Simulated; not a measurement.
# Quasiparticle gap of LuBi2O4Cl (P4/mmm), part 2 of 2

How far does one-shot GW move the r2SCAN gap of LuBi2O4Cl (P4/mmm)?

r2SCAN, then G0W0 on it, plane waves, PAW. Known limits of the many-body steps: finite bands, screening cutoff and k mesh; no spin-orbit coupling in G0W0.

So far. Step 2 (Bands along the symmetry lines): Over mesh and path the gap is 1.716 eV, from k = (0.500, 0.500, 0.000) to k = Γ. The least direct gap found is 2.021 eV, at k = Γ.

In doubt: one-shot GW on d or f shells is unsure (step 3), so the values of those runs are not to be relied on; masses and optical values from hybrid runs of this build are listed as unsure (in some of the runs), which bears on the screening that GW takes from such a start.

### Step 3. G0W0 on the 6×6×2 mesh

G0W0 replaces the xc potential by a self-energy built once from the orbitals of the start. Levels are corrected in the window of bands that the input names, at points of the mesh.

This step: G0W0 on r2SCAN, plane waves, PAW.

input.yaml reads:

```yaml
crystal:
  lattice:
    - [3.8232, 0.0, 0.0]
    - [0.0, 3.8232, 0.0]
    - [0.0, 0.0, 8.856]
  atoms:
    - { symbol: Lu, position: [0.0, 0.0, 0.0] }
    - { symbol: Bi, position: [0.5, 0.5, 0.7193] }
    - { symbol: Bi, position: [0.5, 0.5, 0.2807] }
    - { symbol: Cl, position: [0.0, 0.0, 0.5] }
    - { symbol: O, position: [0.5, 0.0, 0.848] }
    - { symbol: O, position: [0.0, 0.5, 0.848] }
    - { symbol: O, position: [0.5, 0.0, 0.152] }
    - { symbol: O, position: [0.0, 0.5, 0.152] }
kpoints:
  mp_grid: { grid: [6, 6, 2] }
hamiltonian:
  xc: r2scan
  pseudopotentials: { kind: paw, source: dft }
scf:
  occupations: { method: fixed }
gw:
  n_empty_bands: 2177
  ecut_chi: 380
  qp_bands: [v2, c2]
  qp_kpoints: band_edges
  screening: { model: contour_deformation }
```

The run is started by

```
> dft run input.yaml --threads 4 --pin off --max-ram 138240MiB --backend cuda --events-out ev --progress --plain --runs-dir out --devices 1 --max-vram 26GiB
```

Numbers of over 12 decimals in the logs are rounded to 6 here.

What it wrote:

```text
GPUs: using 1 of 1 available (devices: 1).
[...]
GPU FFT provider: cuFFT
GPU libraries: cuBLAS 13.8.2, cuFFT 12.4.0, cuSOLVER 12.3.4
Crystal: 8 atoms, lattice volume = 129.447 Å³
Basis set: ecut = 1050 eV, 10035 PW (Γ), exchange–correlation on 192×192×432 points (64 copies of the dense FFT grid, shifted against one another)
Bands: 62, of which v1, the nominal top of the filled ones, is band 51 counted from 1 (50 counted from 0)
Symmetry: 16 space group operations
[...]
k-points: 20 of 72
[...]
GPU buffer pool allocated for 248832 grid points (all kernels)
GPU transforms: local potential and band sums: pruned to the plane-wave sphere, on 45×45×96
[...]
SCF iter   1: F=—  HF=-50298.898560 eV  |F-HF|=—  |Δ(HF+E_count)|=         —  Δρ=8.47e-2  dr2=1.97e1  dr2_τ=1.20e0  ethr=3.10e-3  ⟨swp⟩=5.0  Hψ=4478  notcnv=0  defer=161
[...]
SCF iter  10: F=-50294.040664 eV  HF=-50294.040664 eV  |F-HF|=8.01e-9  |Δ(HF+E_count)|=   7.64e-8  Δρ=4.32e-6  dr2=2.86e-8  dr2_τ=8.99e-9  ethr=9.80e-11  ⟨swp⟩=17.0  Hψ=6870  notcnv=0
SCF 1 converged in 10 iterations: F = -50294.040664 eV  dr2 = 2.86e-8
[...]
NSCF: frozen V_eff on 20 k-points, pencils in batches of 32, up to order 248
the band table was solved once the SCF had ended and its energy, with any forces and stress, was formed, with the checks that follow a solve (5430 applications of the Hamiltonian). They found nothing against the state; the energy, forces and stress were not computed again (output.eigenvalues in the input reference)
NSCF: frozen V_eff on 20 k-points
G₀W₀ screening: q 1/20
[... further progress lines ...]
SCF converged after 10 iterations
Free energy (F): -50294.040664 eV
[...]
Internal energy: -50294.040664 eV  (E = F + TS)
E sigma→0 (E₀):  -50294.040664 eV
Fermi energy:    10.555948 eV
[...]
--- Band table (eV; the first three rows and the last of 20) ---
  k-point 0: bands = [... 47 lower, 9.7663, 9.7663, 9.7776, 10.2536, 12.2803, 14.9998, 16.4985, 16.4985, ... 7 higher]
  k-point 1: bands = [... 47 lower, 9.7673, 9.7673, 9.7708, 9.8457, 12.8582, 14.3162, 16.5392, 16.5392, ... 7 higher]
  k-point 2: bands = [... 47 lower, 9.4847, 9.5847, 9.6482, 10.2971, 13.2436, 15.1033, 15.8505, 16.7125, ... 7 higher]
  k-point 19: bands = [... 47 lower, 9.5152, 9.6092, 9.7654, 10.5559, 14.5734, 14.5734, 16.1209, 16.1209, ... 7 higher]
--- G₀W₀: contour deformation, 8 samples at zero and on the imaginary axis and 2 off it, 72 q-points, 2177 empty bands' worth ---
  eigenvalues of the whole cell's RPA ε∞ on this k-mesh (on a slab, of 1 + 4πα/V) = 4.5431, 4.9042, 4.9042; static W/v taken at q = 0 is 0.210519
  gw.qp_kpoints: band_edges: 16 of 20 stored k-points solved, in 2 passes; an edge of the gap read off the rows below is read off those points alone
    valence top: of the k-points left out ik 11 came nearest to being solved in a further pass, in band 51 (counted from 1, as in the quasiparticle table): it holds the edge there only if its correction is more favourable than any solved in that band by at least 0.341 eV; those differ by 0.334 eV
    conduction bottom: of the k-points left out ik 10 came nearest to being solved in a further pass, in band 52 (counted from 1, as in the quasiparticle table): it holds the edge there only if its correction is more favourable than any solved in that band by at least 2.042 eV; those differ by 0.251 eV
    ik  band        ε_KS         Σx   Σc(E_QP)       V_xc       Z   E_QP_lin       E_QP  E_QP is
     0    50      9.7776   -35.2817     5.1937   -29.1083  0.7480     8.7830     8.7979  root
     0    51     10.2536   -27.7481     3.3612   -23.5788  0.7629     9.4370     9.4457  root
     0    52     12.2803    -9.6424    -3.5308   -13.2416  0.8326    12.3488    12.3488  root
     0    53     14.9998   -10.6341    -4.0973   -14.9510  0.8171    15.2200    15.2195  root
     1    50      9.7708   -35.2976     5.1979   -29.1169  0.7481     8.7731     8.7881  root
     1    51      9.8457   -28.8815     3.9251   -24.0420  0.7594     8.9190     8.9312  root
     1    52     12.8582   -10.7038    -3.6219   -14.4574  0.8263    12.9900    12.9898  root
     1    53     14.3162   -10.3986    -3.7896   -14.3437  0.8210    14.4719    14.4716  root
     2    50      9.6482   -35.8815     5.3045   -29.5549  0.7488     8.6098     8.6263  root
     2    51     10.2971   -26.5157     3.0964   -22.6381  0.7651     9.5081     9.5159  root
     2    52     13.2436   -10.8640    -3.5353   -14.5438  0.8204    13.3883    13.3881  root
     2    53     15.1033   -10.4745    -4.1097   -14.8502  0.8170    15.3701    15.3693  root
     3    50      9.7014   -35.3375     5.2275   -29.1058  0.7483     8.6815     8.6973  root
     3    51     10.0184   -26.8349     3.4032   -22.5619  0.7631     9.1382     9.1487  root
     3    52     13.7579   -11.5906    -3.6776   -15.4684  0.8150    13.9584    13.9580  root
     3    53     14.3410    -9.8679    -3.8659   -13.9286  0.8237    14.5362    14.5357  root
     4    50      9.7251   -25.3036     2.8675   -21.5168  0.7716     8.7943     8.8059  root
     4    51     10.1684   -25.3410     3.0047   -21.5774  0.7647     9.4021     9.4096  root
     4    52     14.4551    -9.9115    -3.8104   -13.9156  0.8197    14.6492    14.6488  root
     4    53     14.9607   -11.6672    -3.9651   -15.9171  0.8019    15.2463    15.2454  root
     5    50      9.5093   -29.0527     3.6172   -24.4831  0.7663     8.5439     8.5570  root
     5    51     10.2434   -24.0705     2.6316   -20.6278  0.7707     9.4241     9.4324  root
     5    52     14.9723   -10.3198    -4.0424   -14.6398  0.8160    15.2508    15.2500  root
     5    53     15.0543   -11.2589    -3.7672   -15.2668  0.8059    15.2955    15.2950  root
     6    50     10.0160   -25.1994     2.6153   -21.6823  0.7754     9.1038     9.1142  root
     6    51     10.0281   -23.9353     2.8571   -20.3548  0.7642     9.2978     9.3047  root
     6    52     13.9690    -9.9212    -3.6847   -13.7905  0.8204    14.1540    14.1537  root
     6    53     15.8645   -12.1389    -4.2682   -16.7608  0.7884    16.2199    16.2183  root
     7    50      9.5000   -31.1228     4.0000   -26.1381  0.7636     8.5012     8.5155  root
     7    51     10.3309   -22.9414     2.2970   -19.8546  0.7745     9.5336     9.5412  root
     7    52     14.7244   -11.4226    -3.5084   -15.1498  0.8061    14.9436    14.9432  root
     7    53     15.6929   -11.0811    -4.2163   -15.6189  0.8062    16.0156    16.0144  root
     8    50      9.7811   -33.9313     5.0090   -27.9740  0.7487     8.8191     8.8329  root
     8    51     10.1894   -26.3976     3.1051   -22.4974  0.7658     9.3860     9.3942  root
     8    52     13.7527   -10.6719    -3.6995   -14.5560  0.8185    13.9376    13.9372  root
     8    53     15.3550    -9.3751    -4.0997   -13.7035  0.8192    15.5842    15.5837  root
     9    50      9.8042   -34.1328     5.0323   -28.1432  0.7488     8.8330     8.8470  root
     9    51     10.0740   -25.5974     3.0674   -21.6745  0.7662     9.2086     9.2185  root
     9    52     14.3334   -11.6895    -3.8309   -15.7659  0.8101    14.5795    14.5790  root
     9    53     14.6380    -9.7898    -3.9882   -13.9986  0.8220    14.8591    14.8586  root
[...]
17    50      9.4798   -27.9584     4.6119   -22.4775  0.7455     8.5982     8.6109  root
    17    51     10.1522   -35.7644     5.4416   -29.2657  0.7522     9.0782     9.0953  root
    17    52     14.7957   -10.2027    -3.8383   -14.3192  0.8149    15.0747    15.0740  root
    17    53     14.8000    -9.4694    -3.8774   -13.6119  0.8189    15.0658    15.0652  root
    18    50      9.7655   -26.0475     3.4777   -21.9628  0.7476     9.1533     9.1584  root
    18    51     10.5559   -34.6412     5.2084   -28.4458  0.7533     9.5549     9.5690  root
    18    52     14.8133   -10.8128    -3.7257   -14.8580  0.8103    15.1337    15.1328  root
    18    53     14.8133   -10.8128    -3.7257   -14.8580  0.8103    15.1337    15.1328  root
    19    50      9.7654   -26.0475     3.4782   -21.9624  0.7476     9.1533     9.1584  root
    19    51     10.5559   -34.6422     5.2093   -28.4457  0.7533     9.5546     9.5687  root
    19    52     14.5734   -10.2743    -3.6994   -14.2450  0.8150    14.8454    14.8447  root
    19    53     14.5734   -10.2743    -3.6994   -14.2450  0.8150    14.8454    14.8447  root
```

Elapsed: 9.5 min, on 1 × NVIDIA H100 80GB HBM3 (shared by 3 runs) with 4 threads of AMD EPYC 7R13 (Zen 3), shared host; peak memory 28 GiB.

This step gave:

```yaml
bands_summed: 2228
rpa_eps_infinity_on_this_mesh_eigenvalues: 4.543, 4.904, 4.904
plane_waves_in_the_screening_matrix: 2189
q_points_in_the_mesh: 72
g0w0_gap_over_the_corrected_points: 2.780 eV
k_of_the_valence_top: -0.5, -0.5, 0
k_of_the_conduction_bottom: 0, 0, 0
starting_gap_on_the_mesh: 1.724 eV
z_at_the_valence_top: 0.7533
z_at_the_conduction_bottom: 0.8326
least_direct_g0w0_gap_over_the_corrected_points: 2.903 eV
```

Over 16 of 20 irreducible mesh points the G0W0 gap is 2.780 eV, from k = (-0.500, -0.500, 0.000) to k = Γ. The r2SCAN gap of this run on the mesh is 1.724 eV. The two states that bound the G0W0 gap lie that far apart at the start, so the correction of the gap is 2.780 − 1.724 = +1.056 eV. The start of this run differs from the step before in mesh (6×6×4 and 6×6×2), files (soft_1 PAW and hard PAW) and plane-wave cutoff (500 eV and 1050 eV).

Labels follow the order of the start: v1 is the top filled band, c1 the lowest empty one; levels that stay degenerate share a row, the window can cut a multiplet, doubted levels are not marked in this list, bands outside the window were not corrected, and the list may be a part of the corrected levels. The levels before and after the correction (eV, zero at the valence-band top of each column):

```csv
,conduction bottom,valence top
Kohn-Sham,1.72,0.00
G0W0,2.78,0.00
```

```csv
,level,occupation,energy (eV)
Kohn-Sham,Γ v2,2,-0.778
Kohn-Sham,Γ v1,2,-0.302
Kohn-Sham,Γ c1,0,1.724
Kohn-Sham,Γ c2,0,4.444
Kohn-Sham,(-0.5 -0.5 0) v2,2,-0.790
Kohn-Sham,(-0.5 -0.5 0) v1,2,0.000
Kohn-Sham,(-0.5 -0.5 0) c1-c2,0,4.257
G0W0,Γ v2,2,-0.771
G0W0,Γ v1,2,-0.123
G0W0,Γ c1,0,2.780
G0W0,Γ c2,0,5.650
G0W0,(-0.5 -0.5 0) v2,2,-0.411
G0W0,(-0.5 -0.5 0) v1,2,0.000
G0W0,(-0.5 -0.5 0) c1-c2,0,5.564
```

The parts of the quasiparticle energy for the two states that bound the G0W0 gap, in eV on the run's own scale (QP = start + Σx + Σc − Vxc, with Σc at the quasiparticle energy):

```csv
edge,k,band,start,Σx,Σc,Vxc,Z,QP
valence top,"(-0.500, -0.500, 0.000)",51,10.556,−34.641,5.208,−28.446,0.753,9.569
conduction bottom,Γ,52,12.280,−9.642,−3.531,−13.242,0.833,12.349
```

### Step 4. Spin-orbit coupling

This run has two-component orbitals with spin-orbit coupling.

This step: DFT, r2SCAN with spin-orbit coupling, plane waves, PAW; PAW set soft_1.

input.yaml: that of step 3 with these lines changed.

```diff
@@ -15,13 +15,22 @@
 kpoints:
-  mp_grid: { grid: [6, 6, 2] }
+  mp_grid: { grid: [6, 6, 4] }
+  band_path:
+    path:
+      - [0.0, 0.0, 0.0]
+      - [0.0, 0.5, 0.0]
+      - [0.5, 0.5, 0.0]
+      - [0.0, 0.0, 0.5]
+      - [0.0, 0.5, 0.5]
+      - [0.5, 0.5, 0.5]
+    npoints: 1
 hamiltonian:
   xc: r2scan
-  pseudopotentials: { kind: paw, source: dft }
+  pseudopotentials: { kind: paw_fr, paw: { folder: soft_1 } }
 scf:
   occupations: { method: fixed }
-gw:
-  n_empty_bands: 2177
-  ecut_chi: 380
-  qp_bands: [v2, c2]
-  qp_kpoints: band_edges
-  screening: { model: contour_deformation }
+  n_extra_bands: 12
+magnetization:
+  noncollinear: true
+  spin_orbit: true
+output:
+  eigenvalues: true
```

What it wrote:

```text
[...]
GPUs: using 1 of 1 available (devices: 1).
[...]
non-collinear run that drives no moment, with spin-orbit: no starting moment large enough to seed its density (crystal.atoms[].spin), no starting occupations that ask for one, no magnetisation constraint and no magnetic field, so the semilocal B_xc is pinned to zero
[...]
GPU FFT provider: cuFFT
GPU libraries: cuBLAS 13.8.2, cuFFT 12.4.0, cuSOLVER 12.3.4
Crystal: 8 atoms, lattice volume = 129.447 Å³
Basis set: ecut = 500 eV, 3265 PW (Γ), exchange–correlation on 120×120×288 points (64 copies of the dense FFT grid, shifted against one another)
Bands: 98, of which v1, the nominal top of the filled ones, is band 86 counted from 1 (85 counted from 0)
Symmetry: 16 space group operations + 16 with time reversal
[...]
k-points: 30 of 144
Projection manifold: j_resolved (fully-relativistic pseudo-atomic orbitals)
[...]
GPU buffer pool allocated for 64800 grid points (all kernels)
[...]
SCF iter   1: F=—  HF=-42846.759831 eV  |F-HF|=—  |Δ(HF+E_count)|=         —  Δρ=8.00e-2  dr2=1.92e1  dr2_τ=1.61e-1  dr2_m=0.00e0 (ungated)  ethr=3.10e-3  |M|=0.00e0 ∫|m|=0.00e0 μB  |m|>n=0.0e0 m-floor=0.0e0 τ_xc=0.0e0  β_m=0.30  ⟨swp⟩=5.0  Hψ=6540  notcnv=0  defer=218
[...]
spin=Noncollinear: Resta preconditioning applied to the charge; magnetization (m_x, m_y, m_z) channels mix plain (no charge-response kernel on spin).
SCF iter   2: F=—  HF=-42843.727651 eV  |F-HF|=—  |Δ(HF+E_count)|=    3.03e0  Δρ=5.02e-2  dr2=7.15e0  dr2_τ=2.30e-2  dr2_m=0.00e0 (ungated)  ethr=3.10e-3  |M|=0.00e0 ∫|m|=0.00e0 μB  |m|>n=0.0e0 m-floor=0.0e0 τ_xc=0.0e0  β_m=0.47  ⟨swp⟩=3.9  Hψ=3271  notcnv=0  defer=220
[...]
SCF iter  11: F=-42841.954561 eV  HF=-42841.954561 eV  |F-HF|=8.97e-9  |Δ(HF+E_count)|=   2.73e-8  Δρ=3.29e-6  dr2=1.45e-8  dr2_τ=2.31e-10  dr2_m=0.00e0 (ungated)  ethr=1.16e-10  |M|=0.00e0 ∫|m|=0.00e0 μB  |m|>n=0.0e0 m-floor=0.0e0 τ_xc=0.0e0  ⟨swp⟩=13.9  Hψ=8425  notcnv=0
SCF 1 converged in 11 iterations: F = -42841.954561 eV  dr2 = 1.45e-8
[...]
concurrent solve slots: 3 of 4 are kept, ahead of what memory takes: no pass of the eigensolver takes more rounds on 3
[...]
SCF converged after 11 iterations
Magnetization: |M| = 0.0000 μB,  M = (+0.0000, +0.0000, +0.0000) μB
Absolute magnetization: 0.0000 μB (∫|m|)
  site 0: m = (+0.0000, +0.0000, +0.0000) μB, |m| = 0.0000 μB  (R = 0.96 Å)
  site 1: m = (+0.0000, +0.0000, +0.0000) μB, |m| = 0.0000 μB  (R = 0.92 Å)
  site 2: m = (+0.0000, +0.0000, +0.0000) μB, |m| = 0.0000 μB  (R = 0.92 Å)
  site 3: m = (+0.0000, +0.0000, +0.0000) μB, |m| = 0.0000 μB  (R = 1.37 Å)
  site 4: m = (+0.0000, +0.0000, +0.0000) μB, |m| = 0.0000 μB  (R = 0.92 Å)
  site 5: m = (+0.0000, +0.0000, +0.0000) μB, |m| = 0.0000 μB  (R = 0.92 Å)
  site 6: m = (+0.0000, +0.0000, +0.0000) μB, |m| = 0.0000 μB  (R = 0.92 Å)
  site 7: m = (+0.0000, +0.0000, +0.0000) μB, |m| = 0.0000 μB  (R = 0.92 Å)
Free energy (F): -42841.954561 eV
[...]
Internal energy: -42841.954561 eV  (E = F + TS)
E sigma→0 (E₀):  -42841.954561 eV
Fermi energy:    9.741286 eV
[...]
--- Band table (eV; the first three rows and the last of 30) ---
  k-point 0: bands = [... 82 lower, 9.0403, 9.0403, 9.4520, 9.4520, 11.2652, 11.2652, 13.4305, 13.4305, ... 8 higher]
  k-point 1: bands = [... 82 lower, 9.0378, 9.0378, 9.2546, 9.2546, 11.5148, 11.5148, 13.2361, 13.2361, ... 8 higher]
  k-point 2: bands = [... 82 lower, 9.0353, 9.0353, 9.0609, 9.0609, 11.7993, 11.7993, 12.9873, 12.9873, ... 8 higher]
  k-point 29: bands = [... 82 lower, 8.8954, 8.8954, 9.7409, 9.7409, 13.1228, 13.1228, 14.2202, 14.2202, ... 8 higher]
```

It took 22 s on 1 × NVIDIA H100 80GB HBM3 (shared by 3 runs) with 4 threads; peak memory 1.3 GiB; 32 s of CPU time.

Numbers from this step:

```
gap                  : 1.524 eV
valence top at       : M
conduction bottom at : Γ
least direct gap     : 1.813 eV
```

Over mesh and listed points the gap is 1.524 eV, from k = (0.500, 0.500, 0.000) to k = Γ. The least direct gap found is 1.813 eV, at k = Γ. r2SCAN+SOC against r2SCAN: 1.524 − 1.716 = −0.192 eV, with the same mesh, set of files (read in its fully relativistic form for the spin-orbit run) and cutoff, and both edges at the same k points. The spin-orbit run sees mesh and listed points alone, so its gap is an upper bound: the coupling can move an edge off these points, and the change over the zone, its sign included where it is small, is not known.

### Step 5. The runs together

Each gap is the least one over the points named; times are wall times on shared hosts, not benchmarks. A G0W0 time includes the run's own self-consistent start. Runs with listed points see these and the mesh alone, so an edge that moves elsewhere is missed. Rows marked * are further runs, not shown as steps, whose inputs differ from the G0W0 step on the same start in the columns given; solver thresholds can differ too. Symmetry makes (0.500, 0.500, 0.000) and (-0.500, -0.500, 0.000) one point.

```csv
level,mesh,"files, cutoff","bands summed, screening",points,gap (eV),valence top,conduction bottom,least direct gap (eV),time
r2SCAN,6×6×4,"soft_1 PAW, 500 eV",-,mesh and path,1.716,"(0.500, 0.500, 0.000)",Γ,2.021,6.5 s
r2SCAN+SOC,6×6×4,"soft_1 PAW, 500 eV",-,mesh and listed points,1.524,"(0.500, 0.500, 0.000)",Γ,1.813,22 s
G0W0@r2SCAN*,6×6×2,"hard PAW, 1050 eV","390, 110 eV",all 20 irreducible mesh points,2.517,"(0.000, -0.500, -0.500)",Γ,2.666,1.7 min
G0W0@r2SCAN*,6×6×2,"hard PAW, 1050 eV","820, 190 eV",18 of 20 irreducible mesh points,2.637,"(-0.500, -0.500, 0.000)",Γ,2.764,3.4 min
G0W0@r2SCAN*,6×6×2,"hard PAW, 1050 eV","1355, 270 eV",18 of 20 irreducible mesh points,2.711,"(-0.500, -0.500, 0.000)",Γ,2.841,4.3 min
G0W0@r2SCAN,6×6×2,"hard PAW, 1050 eV","2228, 380 eV",16 of 20 irreducible mesh points,2.780,"(-0.500, -0.500, 0.000)",Γ,2.903,9.5 min
G0W0@r2SCAN*,8×8×4,"hard PAW, 1050 eV","390, 110 eV",all 45 irreducible mesh points,2.515,"(0.000, -0.500, -0.500)",Γ,2.660,5.9 min
```

### Step 6. What came out

| Property | Result |
| --- | --- |
| r2SCAN gap over mesh and path | 1.716 eV, from k = (0.500, 0.500, 0.000) to k = Γ |
| G0W0@r2SCAN gap over 16 of 20 irreducible mesh points | 2.780 eV, from k = (-0.500, -0.500, 0.000) to k = Γ |
| r2SCAN+SOC gap over mesh and listed points | 1.524 eV |
| GW settings | 6×6×2 mesh, 2177 empty bands, screening to 380 eV, hard PAW files |
| known limits | finite bands, screening cutoff and k mesh; no spin-orbit coupling in G0W0 |

Over 16 of 20 irreducible mesh points the G0W0 gap is 2.780 eV, from k = (-0.500, -0.500, 0.000) to k = Γ. The r2SCAN gap of this run on the mesh is 1.724 eV. The two states that bound the G0W0 gap lie that far apart at the start, so the correction of the gap is 2.780 − 1.724 = +1.056 eV. The valence state moves by 9.569 − 10.556 = −0.987 eV and the conduction state by 12.349 − 12.280 = +0.069 eV, on the run's own scale; how far single levels stand from their limit in bands is not shown. Both edges that r2SCAN shows over mesh and path lie at k points where levels were corrected. Levels at other points were not corrected, so a lower G0W0 gap elsewhere in the zone is not ruled out. From 390 bands and 110 eV to 2228 bands and 380 eV the gap moves by 2.780 − 2.517 = +0.263 eV (rung by rung 2.517, 2.637, 2.711, 2.780 eV); bands and screening cutoff rise together, so their parts are not told apart. The states that bound the gap change along the series, so no limit is drawn and it is not known. With the 8×8×4 mesh in place of the 6×6×2 mesh and all else as in the G0W0@r2SCAN row with 390 bands, the gap differs by 2.515 − 2.517 = −0.002 eV, and that of the start by 1.725 − 1.724 = +0.001 eV. G0W0 on other starts in this series, not shown as steps and not all at these settings: 2.924 eV on HSE06 (6×6×2, hard PAW, 820 bands, 190 eV) and 3.132 eV on PBE0 (6×6×2, hard PAW, 820 bands, 190 eV). r2SCAN+SOC against r2SCAN: 1.524 − 1.716 = −0.192 eV, with the same mesh, set of files (read in its fully relativistic form for the spin-orbit run) and cutoff, and both edges at the same k points. The spin-orbit run sees mesh and listed points alone, so its gap is an upper bound: the coupling can move an edge off these points, and the change over the zone, its sign included where it is small, is not known. What spin-orbit coupling does to the G0W0 levels was not computed, so no sum with the G0W0 gap is formed. The G0W0 runs are scalar-relativistic. The cell holds Lu; where the f levels lie against the gap was not analysed here. G0W0 is shown with one set of atomic data (hard PAW), so the error from the files is not known here.

[Paths, hosts, dates, memory and timing lines, banners, echoed tables and standing remarks are left out of the program output.]

[Logs are printed without paths, hosts, clocks, repeated set-up lines and the standing remarks that a program may print on its own settings, such as how far it seeks lower states.]

[Runs of the session that timed out or met a known fault of the program may be left out.]

[Cells called generated may have been cut or substituted from an entry of the Crystallography Open Database or the Materials Project.]

[Hosts, paths, dates, database ids (printed as entryN), source tags and the programs' standing remarks are cut or masked in the printed files.]

[Where an RPA ε∞ is given, it is that of the G0W0 mesh and is not shown converged in it. Names of k-points follow the symmetry that the program found, which can be lower than the space group named. Band edges on a path are those of the sampled points; other points can move an edge, and change direct to indirect where valleys lie close.]

[Hybrid gaps are those of their k-mesh and are not shown converged in it.]
